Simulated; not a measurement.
```json
{"subject": "MnNiBi2O6: parallel and opposed starts", "lattice_ang": [[4.807, -2.7544, 0.0], [4.807, 2.7544, 0.0], [-3.0024, 0.0, 9.1923]], "atoms": [["Mn", 0.7496, 0.7463, 0.2509], ["Mn", 0.2537, 0.2504, 0.7491], ["Ni", 0.9939, 0.0061, 0.0], ["Ni", 0.5143, 0.4857, 0.5], ["Bi", 0.8391, 0.891, 0.6257], ["Bi", 0.109, 0.1609, 0.3743], ["Bi", 0.6707, 0.5952, 0.8766], ["Bi", 0.4048, 0.3293, 0.1234], ["O", 0.855, 0.9608, 0.1692], ["O", 0.0392, 0.145, 0.8308], ["O", 0.6418, 0.5316, 0.3297], ["O", 0.4684, 0.3582, 0.6703], ["O", 0.122, 0.5589, 0.3695], ["O", 0.4411, 0.878, 0.6305], ["O", 0.9393, 0.3736, 0.5907], ["O", 0.6264, 0.0607, 0.4093], ["O", 0.8681, 0.4309, 0.0936], ["O", 0.5691, 0.1319, 0.9064], ["O", 0.0607, 0.6232, 0.8659], ["O", 0.3768, 0.9393, 0.1341]], "method": "PBEsol with U = 4 eV on Mn d and U = 6 eV on Ni d; plane-wave spin-polarised DFT, collinear, default PAW files, self-consistent single point (and 2 further levels or steps)", "program": "unnamed code", "settings_of_one_run": "cutoff 420 eV, 8×8×4 k-mesh, Fermi-Dirac occupations, smearing width 0.05 eV, start orbitals atoms, PAW set soft 2", "cost": "6 runs, 71 min in all on 16 threads of Arm Neoverse V2, shared host (the runs of this entry)", "notes": "The run is spin-polarised, with a total moment of 10.00 μB a cell. Functional: PBEsol with U = 4 eV on Mn d and U = 6 eV on Ni d. The cell is a computed entry of a database, at its computed volume; whether it is the phase that this substance takes at low temperature was not checked, so the results belong to this structure alone.", "results": {"lowest_state_found": "ferromagnetic (initial ferro ++++)", "largest_site_moment_in_that_state": "2.91 μB", "net_moment_a_cell_in_that_state": "10 μB", "next_state": "ferrimagnetic, 42.1 meV a magnetic atom higher"}}
```

[Logs and program files are shortened in this print: banners, set-up blocks, solver, clock and traceback lines can be left out without a mark of their own.]

[Logs are printed without paths, hosts, clocks, repeated set-up lines and the standing remarks that a program may print on its own settings, such as how far it seeks lower states.]

[Hosts, paths, dates, database ids (printed as entryN), source tags and the programs' standing remarks are cut or masked in the printed files.]

[Where a cell is said to come from a database of computed structures, the database is the Materials Project.]
